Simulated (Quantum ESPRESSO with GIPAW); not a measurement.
# Polymorphs of GaPO4 and their 31P parameters

All values are calculated: GIPAW with PBEsol, plane-wave PAW files from pslibrary 1.0.0 recipes, without spin-orbit coupling (Quantum ESPRESSO with GIPAW, a patched development version). To turn shieldings into shifts, lines fitted to measured solids are used. 31P: δ = (270.1 − σ) / 1.143, zero at H3PO4 85%, fitted to 5 measured values, from AlPO4, BPO4, CsH2PO4, Li3PO4 and NH4H2PO4, with a scatter of 0.84 ppm r.m.s., on σ without the shape term. Kinds of site that fitted badly were split off after the misses were seen, so the scatter is that of the points kept. Spans are on the shift scale, from tensors without the shape term.

Some cells are computed entries of the Materials Project and may be hypothetical forms.

2 structures of GaPO4 from crystal databases, some of which may be hypothetical or stable only far from ambient conditions:

| form | space group | atoms in the primitive cell | its edges (Å) | geometry | P sites |
| --- | --- | --- | --- | --- | --- |
| A | P3_121 | 18 | 4.90, 4.90, 11.03 | atoms relaxed | PO4, Q4(4Ga) (3 atoms) |
| B | I-4 | 6 | 5.07, 5.07, 5.07 | atoms relaxed | PO4, Q4(4Ga) (1 atom) |

One of them gives these 31P lines:

| δ_iso (ppm) | relative area | span (ppm) |
| --- | --- | --- |
| -9.0 | 1 | 9.2 |

Simulated spectrum, 31P MAS at 8 kHz, 20 T (345.0 MHz), lines broadened by 1.2 ppm; rigid lattice, with dipolar and J couplings left out: a single narrow line at -9.0 ppm.

Q: Which of the structures gives this set of lines?

Form B (I-4). The calculated lines of all forms:

| form | δ_iso (ppm) | relative area | span (ppm) |
| --- | --- | --- | --- |
| A | -10.8 | 1 | 16.5 |
| B | -9.0 | 1 | 9.2 |

What tells it apart: from A, the span (9 against 17 ppm).

Measured cost of this study's runs, whether or not they are used above (PBEsol, GaPO4, cutoff 70 Ry), on shared hosts:

| program | run | atoms | k-mesh | hardware | wall time |
| --- | --- | --- | --- | --- | --- |
| Quantum ESPRESSO's pw.x | SCF | 6 | 6×6×6 | 4 MPI ranks of Arm Neoverse V1 | 6.1 min |
| Quantum ESPRESSO's gipaw.x | NMR shieldings | 6 | 6×6×6 | 4 MPI ranks of Arm Neoverse V1 | 30 min |
| Quantum ESPRESSO's pw.x | SCF | 18 | 3×3×2 | 8 MPI ranks of Arm Neoverse V2 | 4.7 min |
| Quantum ESPRESSO's gipaw.x | NMR shieldings | 18 | 3×3×2 | 8 MPI ranks of Arm Neoverse V2 | 18 min |

Each time is that of one step. Some steps read the files of earlier runs, which need not all be listed here.

[Hosts, paths, dates, database ids (printed as entryN), source tags and the programs' standing remarks are cut or masked in the printed files.]

[This study's Quantum ESPRESSO runs used a patched development version (8.0dev).]
